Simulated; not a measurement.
## TaN (Fm-3m) under biaxial strain in the (111) plane

Wanted: the shifts of the zone-centre modes of TaN (Fm-3m) with strain.

Main program and level: unnamed code; DFT LDA, scalar-relativistic, plane waves, PAW; PAW set soft_1.

Most raw output is cut from this account.

**1. The starting structure**

The structure is cubic, space group Fm-3m (No. 225). Conventional cell: a = 4.358 Å, b = 4.358 Å, c = 4.358 Å, α = 90.00°, β = 90.00°, γ = 90.00°. Nearest to N lie 6 Ta at 2.18 Å. Nearest to Ta lie 6 N at 2.18 Å. Farther neighbours and most contacts between anions are not listed.

**2. Relaxation**

The cell and atoms are relaxed, since residual forces and stress would shift the frequencies.

input.yaml reads:

```yaml
crystal:
  lattice:
    - [0.0, 2.179, 2.179]
    - [2.179, 0.0, 2.179]
    - [2.179, 2.179, 0.0]
  atoms:
    - { symbol: "N", position: [0.0, 0.0, 0.0] }
    - { symbol: Ta, position: [0.5, 0.5, 0.5] }
kpoints:
  mp_grid: { grid: [16, 16, 16] }
hamiltonian:
  xc: lda
  pseudopotentials: { kind: paw, paw: { folder: soft_1 }, xc_functional: pbe }
scf:
  occupations: { method: gaussian, width: 0.1 }
output:
  forces: true
  stress: true
  eigenvalues: true
  write_density: true
  write_potential: true
  elf: true
  volumetric_format: npy
relax:
  adjacent_minimum: "off"
  f_tol: 0.005
  max_steps: 80
  cell: { stress_tol: 0.05 }
```

Command:

```console
$ dft run input.yaml --threads 4 --pin off --max-ram 10240MiB --backend cpu --events-out ev --progress --plain --runs-dir out
```

Wall time 3.9 s (4 threads of Arm Neoverse V1, shared host); peak memory 0.35 GiB; 14 s of CPU time.

The steps of the relaxation:

```csv
step,energy less that of the first step (eV),largest force component (eV/Å),pressure (GPa),volume (Å³)
1,0.0000,0.0000,-2.64,20.69
2,-0.0015,0.0000,1.08,20.49
3,-0.0016,0.0000,-0.01,20.55
4*,-0.0012,0.0000,-0.04,20.55
```

Relaxation steps marked * repeat the geometry before them on a plane-wave basis chosen anew for their cell, so energy and pressure can jump there.

The run keeps the 48 symmetry operations that it works with, so distortions that break them were not tested.

| conventional cell, symmetrised | before | after | change |
| --- | --- | --- | --- |
| a (Å) | 4.358 | 4.348 | -0.2 % |
| b (Å) | 4.358 | 4.348 | -0.2 % |
| c (Å) | 4.358 | 4.348 | -0.2 % |
| volume (Å³/atom) | 10.35 | 10.27 | -0.7 % |

Final coordinates:

```cif
data_structure
_symmetry_space_group_name_H-M 'P 1'
_symmetry_Int_Tables_number 1
_cell_length_a 3.0744
_cell_length_b 3.0744
_cell_length_c 3.0744
_cell_angle_alpha 60.000
_cell_angle_beta 60.000
_cell_angle_gamma 60.000
_cell_volume 20.55
loop_
_atom_site_label
_atom_site_type_symbol
_atom_site_fract_x
_atom_site_fract_y
_atom_site_fract_z
_atom_site_occupancy
N1 N 0.00000 0.00000 0.00000 1
Ta2 Ta 0.50000 0.50000 0.50000 1
```

Numbers from this step:

```yaml
pressure: -0.03856 GPa
volume_per_atom: 10.27 Å³
gap_on_the_k_mesh: 0 eV
```

Valence density in the ac plane of the conventional cell at fractional y = 0.000, with atoms of N and Ta within 0.2 Å of it. It is the smooth field of the valence electrons, not physical close to the nuclei.

Values in e/Å³, 14 rows by 14 columns, each cell a mean:
```
3.4 2.5 1.1 0.6 1.1 3.3 4.6 4.3 4.3 2.1 0.7 0.7 1.7 3.1
1.9 1.3 0.7 0.4 0.6 1.8 3.3 3.6 2.7 1.1 0.5 0.5 0.9 1.7
0.8 0.6 0.4 0.3 0.3 0.6 1.1 1.3 0.9 0.5 0.3 0.3 0.5 0.7
0.8 0.6 0.4 0.3 0.3 0.4 0.6 0.6 0.5 0.3 0.3 0.3 0.5 0.7
2.4 1.7 0.7 0.4 0.4 0.7 1.1 1.3 0.9 0.5 0.3 0.5 1.1 2.1
4.5 3.8 1.7 0.6 0.6 1.3 2.5 2.9 2.0 0.9 0.5 0.9 2.7 4.3
3.7 4.5 2.4 0.8 0.8 1.9 3.4 3.4 2.9 1.3 0.6 1.3 3.6 4.3
4.3 4.3 2.1 0.7 0.7 1.7 3.1 3.4 2.5 1.1 0.6 1.1 3.3 4.6
3.6 2.7 1.1 0.5 0.5 0.9 1.7 1.9 1.3 0.7 0.4 0.6 1.8 3.3
1.3 0.9 0.5 0.3 0.3 0.5 0.7 0.8 0.6 0.4 0.3 0.3 0.6 1.1
0.6 0.5 0.3 0.3 0.3 0.5 0.7 0.8 0.6 0.4 0.3 0.3 0.4 0.6
1.3 0.9 0.5 0.3 0.5 1.1 2.1 2.4 1.7 0.7 0.4 0.4 0.7 1.1
2.9 2.0 0.9 0.5 0.9 2.7 4.3 4.5 3.8 1.7 0.6 0.6 1.3 2.5
3.4 2.9 1.3 0.6 1.3 3.6 4.3 3.7 4.5 2.4 0.8 0.8 1.9 3.4
```
Columns run along a (4.3 Å), rows up along c (4.3 Å), edges of the conventional cell, whose origin can differ from the input's. Atoms in or near the plane, at fractional coordinates: N at (0.00, 0.00), N at (0.50, 0.50), Ta at (0.50, 0.00), Ta at (0.00, 0.50).

Electrostatic potential energy in the ac plane of the conventional cell at fractional y = 0.000, with atoms of N and Ta within 0.2 Å of it. With pseudopotentials it is smooth inside the atoms' cores, unlike the true potential.

Values in eV, 14 rows by 14 columns, each cell a mean:
```
-33 -17   8  13  -2 -26 -41 -44 -36 -15   7  14  -3 -27
 -8   4  17  16   7 -11 -26 -29 -20  -2  12  18  12  -3
 13  16  19  18  15   7  -2  -4   2  11  17  19  18  14
  5   9  15  18  18  16  13  12  15  17  19  17  12   7
-18 -10   4  15  19  17   8   5  12  18  17  11  -2 -15
-39 -30 -10   9  16   4 -17 -23  -8  12  15   2 -20 -36
-44 -39 -18   5  13  -8 -33 -39 -23   5  12  -4 -29 -44
-44 -36 -15   7  14  -3 -27 -33 -17   8  13  -2 -26 -41
-29 -20  -2  12  18  12  -3  -8   4  17  16   7 -11 -26
 -4   2  11  17  19  18  14  13  16  19  18  15   7  -2
 12  15  17  19  17  12   7   5   9  15  18  18  16  13
  5  12  18  17  11  -2 -15 -18 -10   4  15  19  17   8
-23  -8  12  15   2 -20 -36 -39 -30 -10   9  16   4 -17
-39 -23   5  12  -4 -29 -44 -44 -39 -18   5  13  -8 -33
```
Columns run along a (4.3 Å; values clipped at the 3rd and 97th percentile), rows up along c (4.3 Å), edges of the conventional cell, whose origin can differ from the input's. Atoms in or near the plane, at fractional coordinates: N at (0.00, 0.00), N at (0.50, 0.50), Ta at (0.50, 0.00), Ta at (0.00, 0.50).

ELF in the ac plane of the conventional cell at fractional y = 0.000, with atoms of N and Ta within 0.2 Å of it. It is the smooth field of the valence electrons, not physical close to the nuclei.

Ten even steps from '_' (0.17) to '@' (0.76), each cell a mean:
```
--%%@@::--%%++--%%**..++@@++
@@@@##::..**%%%%%%==__==@@@@
**++--..__..----::____::==++
....____..::::::::....____..
##**::__--##@@@@%%**..__==**
**@@**..++@@%%##@@%%::::%%%%
__**##..**@@--__##@@::--%%--
--%%**..++@@++--%%@@::--%%++
%%%%==__==@@@@@@@@##::..**%%
--::____::==++**++--..__..--
::::....____......____..::::
@@%%**..__==**##**::__--##@@
##@@%%::::%%%%**@@**..++@@%%
__##@@::--%%--__**##..**@@--
```
Columns run along a (4.3 Å), rows up along c (4.3 Å), edges of the conventional cell, whose origin can differ from the input's. Atoms in or near the plane, at fractional coordinates: N at (0.00, 0.00), N at (0.50, 0.50), Ta at (0.50, 0.00), Ta at (0.00, 0.50).

In this step the volume went from 10.35 to 10.27 Å³/atom.

**3. Tight relaxation**

Phonons need small forces and stress, so the relaxation is finished with tight tolerances on 16×16×16 k points.

input.yaml, the sections that differ from step 2:

```yaml
crystal:
  lattice:
    - [0.0, 2.1739036719, 2.1739036719]
    - [2.1739036719, 0.0, 2.1739036719]
    - [2.1739036719, 2.1739036719, 0.0]
  atoms:
    - { symbol: "N", position: [0.0, 0.0, 0.0] }
    - { symbol: Ta, position: [0.5, 0.5, 0.5] }
scf:
  occupations: { method: methfessel_paxton, width: 0.2 }
output:
  forces: true
  stress: true
  eigenvalues: true
relax:
  adjacent_minimum: "off"
  f_tol: 0.001
  max_steps: 60
  cell: { stress_tol: 0.01 }
# kpoints, hamiltonian: as in step 2
```

The job ended after 3.4 s (4 threads; peak memory 0.34 GiB; 12 s of CPU time).

Little changed from the start: no atom moved by 0.005 Å and no cell edge by 0.1 %.

This step gave:

```yaml
pressure: -4.76e-4 GPa
```

The forces vanish by symmetry and the pressure is 0.000 GPa, within the tolerances set. The cell now holds 10.27 Å³/atom.

**4. Modes at rest**

The force constants come from the linear response of the density to a displacement.

The modes at rest are the reference of the series.

input.yaml, the sections that differ from step 3:

```yaml
crystal:
  lattice:
    - [0.0, 2.1738081265, 2.1738081265]
    - [2.1738081265, 0.0, 2.1738081265]
    - [2.1738081265, 2.1738081265, 0.0]
  atoms:
    - { symbol: "N", position: [0.0, 0.0, 0.0] }
    - { symbol: Ta, position: [0.5, 0.5, 0.5] }
output:
  eigenvalues: true
phonons:
  method: dfpt
# kpoints, hamiltonian, scf: as in step 3
# relax: removed
```

Run time: 8.8 s. Hardware: 4 threads; peak memory 0.57 GiB; 31 s of CPU time.

This step gave:

| Item | Value |
| --- | --- |
| sum-rule residual before enforcement | 2.08e-5 eV/Å² |
| point group | m-3m |
| highest optical mode at the zone centre (no LO-TO term) | 421.4 cm⁻¹ |
| lowest optical zone-centre mode | 421.4 cm⁻¹ |

Patterns of degenerate modes are one choice out of their space. Modes at Γ, with each element's share of the kinetic energy:

```csv
mode,frequency (cm⁻¹),symmetry,N %,Ta %
1,0.0,acoustic,7,93
2,0.0,acoustic,7,93
3,0.0,acoustic,7,93
4,421.4,T1u,93,7
5,421.4,T1u,93,7
6,421.4,T1u,93,7
```

Displacements in mode 6 (421.4 cm⁻¹), the largest set to 1:
```
N1   0.00 -0.12  1.00
Ta2  0.00  0.01 -0.08
```

Before it was imposed, the acoustic sum rule was missed by 2.1e-5 eV/Å². Small misses are needed for a sound result but don't prove that mesh and cutoff are converged. The lowest optical mode is real, 421 cm⁻¹.

**5. Relaxation of a member: biaxial strain of +4 % in the (111) plane**

The cell takes a biaxial strain of +4 % in the (111) plane. The strained lengths are held, while the rest of the cell and the atoms relax.

input.yaml, the sections that differ from step 4:

```yaml
crystal:
  lattice:
    - [-0.1143566007, 2.1464038509, 2.1464038509]
    - [2.1464038509, -0.1143566007, 2.1464038509]
    - [2.1464038509, 2.1464038509, -0.1143566007]
  atoms:
    - { symbol: "N", position: [0.0, 0.0, 0.0] }
    - { symbol: Ta, position: [0.5, 0.5, 0.5] }
  conventional_axes: [[-1, 1, 0], [0, -1, 1], [1, 1, 1]]
output:
  forces: true
  stress: true
  eigenvalues: true
relax:
  adjacent_minimum: "off"
  f_tol: 0.001
  max_steps: 60
  cell: { stress_tol: 0.01, fix: [a, b, gamma] }
# kpoints, hamiltonian, scf: as in step 4
# phonons: removed
```

Wall time 15 s (4 threads); peak memory 0.44 GiB.

Relaxation path:

```csv
step,energy less that of the first step (eV),largest force component (eV/Å),pressure (GPa),volume (Å³)
1,0.0000,0.0000,-13.22,21.36
2,-0.0029,0.0000,-7.31,20.98
3,-0.0042,0.0000,-9.79,21.14
4,-0.0042,0.0000,-9.73,21.13
5*,-0.0037,0.0000,-9.77,21.13
6,-0.0037,0.0000,-9.72,21.13
7*,-0.0037,0.0000,-9.72,21.13
```

Relaxation steps marked * repeat the geometry before them on a plane-wave basis chosen anew for their cell, so energy and pressure can jump there.

Forces are held to the 12 operations that the run works with; a distortion that breaks them can't arise in this run.

```
conventional cell, symmetrised  before  after  change
                         a (Å)   3.197  3.197  -0.0 %
                         b (Å)   3.197  3.197  -0.0 %
                         c (Å)   7.237  7.161  -1.1 %
              volume (Å³/atom)   10.68  10.57  -1.1 %
```

Final coordinates:

```xyz
2
Lattice="-0.1291 2.1317 2.1317 2.1317 -0.1291 2.1317 2.1317 2.1317 -0.1291" Properties=species:S:1:pos:R:3 pbc="T T T"
N     0.0000    0.0000    0.0000
Ta    2.0671    2.0671    2.0671
```

This step gave:

```yaml
pressure: -9.721 GPa
volume_per_atom: 10.57 Å³
```

The forces vanish by symmetry.

**6. Modes of this member: biaxial strain of +4 % in the (111) plane**

The zone-centre modes follow for biaxial strain of +4 % in the (111) plane.

input.yaml, the sections that differ from step 5:

```yaml
crystal:
  lattice:
    - [-0.1290936868, 2.1316667648, 2.1316667648]
    - [2.1316667648, -0.1290936868, 2.1316667648]
    - [2.1316667648, 2.1316667648, -0.1290936868]
  atoms:
    - { symbol: "N", position: [0.0, 0.0, 0.0] }
    - { symbol: Ta, position: [0.5, 0.5, 0.5] }
output:
  eigenvalues: true
phonons:
  method: dfpt
# kpoints, hamiltonian, scf: as in step 5
# relax: removed
```

The job ended after 25 s (4 threads; peak memory 1.2 GiB).

Numbers from this step:

```
sum-rule residual before enforcement                    : 7.14e-5 eV/Å²
point group                                             : -3m
highest optical mode at the zone centre (no LO-TO term) : 405.8 cm⁻¹
lowest optical zone-centre mode                         : 384.4 cm⁻¹
```

Patterns of degenerate modes are one choice out of their space. The modes at Γ (shares of kinetic energy by element, %):

```csv
mode,frequency (cm⁻¹),symmetry,N %,Ta %
1,0.0,acoustic,7,93
2,0.0,acoustic,7,93
3,0.0,acoustic,7,93
4,384.4,A2u,93,7
5,405.8,Eu,93,7
6,405.8,Eu,93,7
```

Displacements in mode 4 (384.4 cm⁻¹), the largest set to 1:
```
N1   1.00  1.00  1.00
Ta2 -0.08 -0.08 -0.08
```

Displacements in mode 5 (405.8 cm⁻¹), the largest set to 1:
```
N1   0.00 -1.00  1.00
Ta2  0.00  0.08 -0.08
```

The lowest optical mode is real, 384 cm⁻¹, and the highest lies at 405.8 cm⁻¹.

Between step 4 and this run (strain 4 %) the value for the highest optical mode at the zone centre (no LO-TO term) moves from 421 cm⁻¹ to 406 cm⁻¹ (-4 %).

**7. A member of the series: biaxial strain of -4 % in the (111) plane**

The cell takes a biaxial strain of -4 % in the (111) plane. The strained lengths are held, while the rest of the cell and the atoms relax.

input.yaml, the sections that differ from step 6:

```yaml
crystal:
  lattice:
    - [0.1244356944, 2.2112914958, 2.2112914958]
    - [2.2112914958, 0.1244356944, 2.2112914958]
    - [2.2112914958, 2.2112914958, 0.1244356944]
  atoms:
    - { symbol: "N", position: [0.0, 0.0, 0.0] }
    - { symbol: Ta, position: [0.5, 0.5, 0.5] }
  conventional_axes: [[-1, 1, 0], [0, -1, 1], [1, 1, 1]]
output:
  forces: true
  stress: true
  eigenvalues: true
relax:
  adjacent_minimum: "off"
  f_tol: 0.001
  max_steps: 60
  cell: { stress_tol: 0.01, fix: [a, b, gamma] }
# kpoints, hamiltonian, scf: as in step 6
# phonons: removed
```

It took 14 s on 4 threads; peak memory 0.43 GiB; 54 s of CPU time.

Relaxation path:

```csv
step,energy less that of the first step (eV),largest force component (eV/Å),pressure (GPa),volume (Å³)
1,0.0000,0.0000,15.26,19.80
2,-0.0058,0.0000,8.85,20.11
3,-0.0059,0.0000,9.16,20.09
4,-0.0059,0.0000,9.18,20.09
5*,-0.0067,0.0000,9.24,20.09
6,-0.0067,0.0000,9.15,20.09
7*,-0.0067,0.0000,9.15,20.09
```

Relaxation steps marked * repeat the geometry before them on a plane-wave basis chosen anew for their cell, so energy and pressure can jump there.

The run keeps the 12 symmetry operations that it works with, so distortions that break them were not tested.

```
conventional cell, symmetrised  before  after  change
                         a (Å)   2.951  2.951  -0.0 %
                         b (Å)   2.951  2.951  -0.0 %
                         c (Å)   7.876  7.992  +1.5 %
              volume (Å³/atom)    9.90  10.05  +1.5 %
```

The relaxed structure:

```xyz
2
Lattice="0.1468 2.2336 2.2336 2.2336 0.1468 2.2336 2.2336 2.2336 0.1468" Properties=species:S:1:pos:R:3 pbc="T T T"
N     0.0000    0.0000    0.0000
Ta    2.3070    2.3070    2.3070
```

Numbers from this step:

* pressure: 9.146 GPa
* volume per atom: 10.05 Å³

The forces vanish by symmetry.

The cell grew by 1.5 % in volume.

**8. Zone-centre modes of the member: biaxial strain of -4 % in the (111) plane**

The zone-centre modes follow for biaxial strain of -4 % in the (111) plane.

input.yaml, the sections that differ from step 7:

```yaml
crystal:
  lattice:
    - [0.1467515762, 2.2336073776, 2.2336073776]
    - [2.2336073776, 0.1467515762, 2.2336073776]
    - [2.2336073776, 2.2336073776, 0.1467515762]
  atoms:
    - { symbol: "N", position: [0.0, 0.0, 0.0] }
    - { symbol: Ta, position: [0.5, 0.5, 0.5] }
output:
  eigenvalues: true
phonons:
  method: dfpt
# kpoints, hamiltonian, scf: as in step 7
# relax: removed
```

The job ended after 25 s (4 threads; peak memory 1.1 GiB; 92 s of CPU time).

Numbers from this step:

| Property | Result |
| --- | --- |
| sum-rule residual before enforcement | 8.29e-5 eV/Å² |
| highest optical mode at the zone centre (no LO-TO term) | 503.3 cm⁻¹ |
| lowest optical zone-centre mode | 441.7 cm⁻¹ |

Patterns of degenerate modes are one choice out of their space. The modes at Γ (shares of kinetic energy by element, %):

```
mode  frequency (cm⁻¹)  symmetry  N %  Ta %
   1               0.0  acoustic    7    93
   2               0.0  acoustic    7    93
   3               0.0  acoustic    7    93
   4             441.7        Eu   93     7
   5             441.7        Eu   93     7
   6             503.3       A2u   93     7
```

The lowest optical mode is real, 442 cm⁻¹, and the highest lies at 503.3 cm⁻¹.

Between step 4 and this run (strain -4 %) the value for the highest optical mode at the zone centre (no LO-TO term) moves from 421 cm⁻¹ to 503 cm⁻¹ (+19 %).

**9. The series together**

The members are set side by side, also those not shown above.

Stress is positive in compression; energies are extrapolated to zero smearing, and E0 is that at rest; the edges not held and the atoms are relaxed in each cell; all runs use 16×16×16 k points and Methfessel-Paxton smearing of 0.2 eV. State of the crystal along the series:

```
strain (%)  in-plane stress (GPa)  free strain along [111] (%)  E - E0 (meV/atom)
        -4                  13.72                        6.126              32.38
        -3                  9.675                        4.587              17.22
        -2                  6.154                        3.032              6.993
        -1                  2.636                        1.559              1.411
         0               -4.76e-4                            0                  0
         1                 -2.842                        -1.47              1.567
         2                 -6.366                       -2.755              7.327
         3                 -10.35                       -3.891              17.79
         4                 -14.58                       -4.908              33.58
```

Optical modes are counted from below at rest and tracked from member to member by their patterns, and modes that stay within 0.3 cm⁻¹ of each other stand once; labels, where given, are those at rest; the edges not held and the atoms are relaxed in each cell; all runs use 16×16×16 k points and Methfessel-Paxton smearing of 0.2 eV. Optical modes along the series:

| strain (%) | optical mode 1 T1u, singlet (cm⁻¹) | optical mode 2 T1u, doublet (cm⁻¹) |
| --- | --- | --- |
| -4 | 503.3 | 441.7 |
| -3 | 484.6 | 438.5 |
| -2 | 464 | 432.4 |
| -1 | 442.3 | 423.6 |
| 0 | 421.4 | 421.4 |
| 1 | 407.4 | 421.3 |
| 2 | 400 | 419.1 |
| 3 | 392.8 | 414.5 |
| 4 | 384.4 | 405.8 |

Value and slope at zero strain of a cubic (a lower polynomial where under five rows exist) through the rows within 2 % of rest. Slopes at rest:

```csv
mode,frequency (cm⁻¹),shift per percent of strain (cm⁻¹),shift per GPa of compressive stress (cm⁻¹)
"optical mode 1 T1u, singlet",422,-17.92,6.87
"optical mode 2 T1u, doublet",421.4,-0.41,0.16
```

**10. What came out**

```json
{
 "members": "9",
 "highest optical mode at the zone centre (no LO-TO term), at rest": "421.4 cm⁻¹",
 "biaxial modulus in the (111) plane": "261 GPa",
 "optical mode 1 T1u, singlet, shift per percent": "-17.92 cm⁻¹",
 "optical mode 2 T1u, doublet, shift per percent": "-0.41 cm⁻¹"
}
```

In words: The stress changes by 2.61 GPa for each percent, a biaxial modulus of 261 GPa in the (111) plane. For each percent the free edge responds with -1.54 %. The strain lowers the symmetry: the level at 421.4 cm⁻¹ splits, into 503.3 and 441.7 cm⁻¹ at -4 %. Within 2 % of rest optical mode 1 T1u, singlet and optical mode 2 T1u, doublet bend away from a straight line, so a single slope holds only near rest. These are harmonic frequencies at zero temperature: anharmonic shifts, linewidths and thermal expansion are left out. Spin-orbit coupling is left out, which can matter for the heavy elements here. With no gap, or one that is small against the smearing, the frequencies hang on the k mesh and the smearing, most of all near Kohn anomalies. The PAW files were made for PBE; the program adapts parts of them to the functional of the run, but their partial waves stay those of PBE, an approximation that was not tested in this session. Only the zone centre was solved, so an instability at another wavevector cannot show here.

[Logs are printed without paths, hosts, clocks, repeated set-up lines and the standing remarks that a program may print on its own settings, such as how far it seeks lower states.]

[Hosts, paths, dates, database ids (printed as entryN), source tags and the programs' standing remarks are cut or masked in the printed files.]
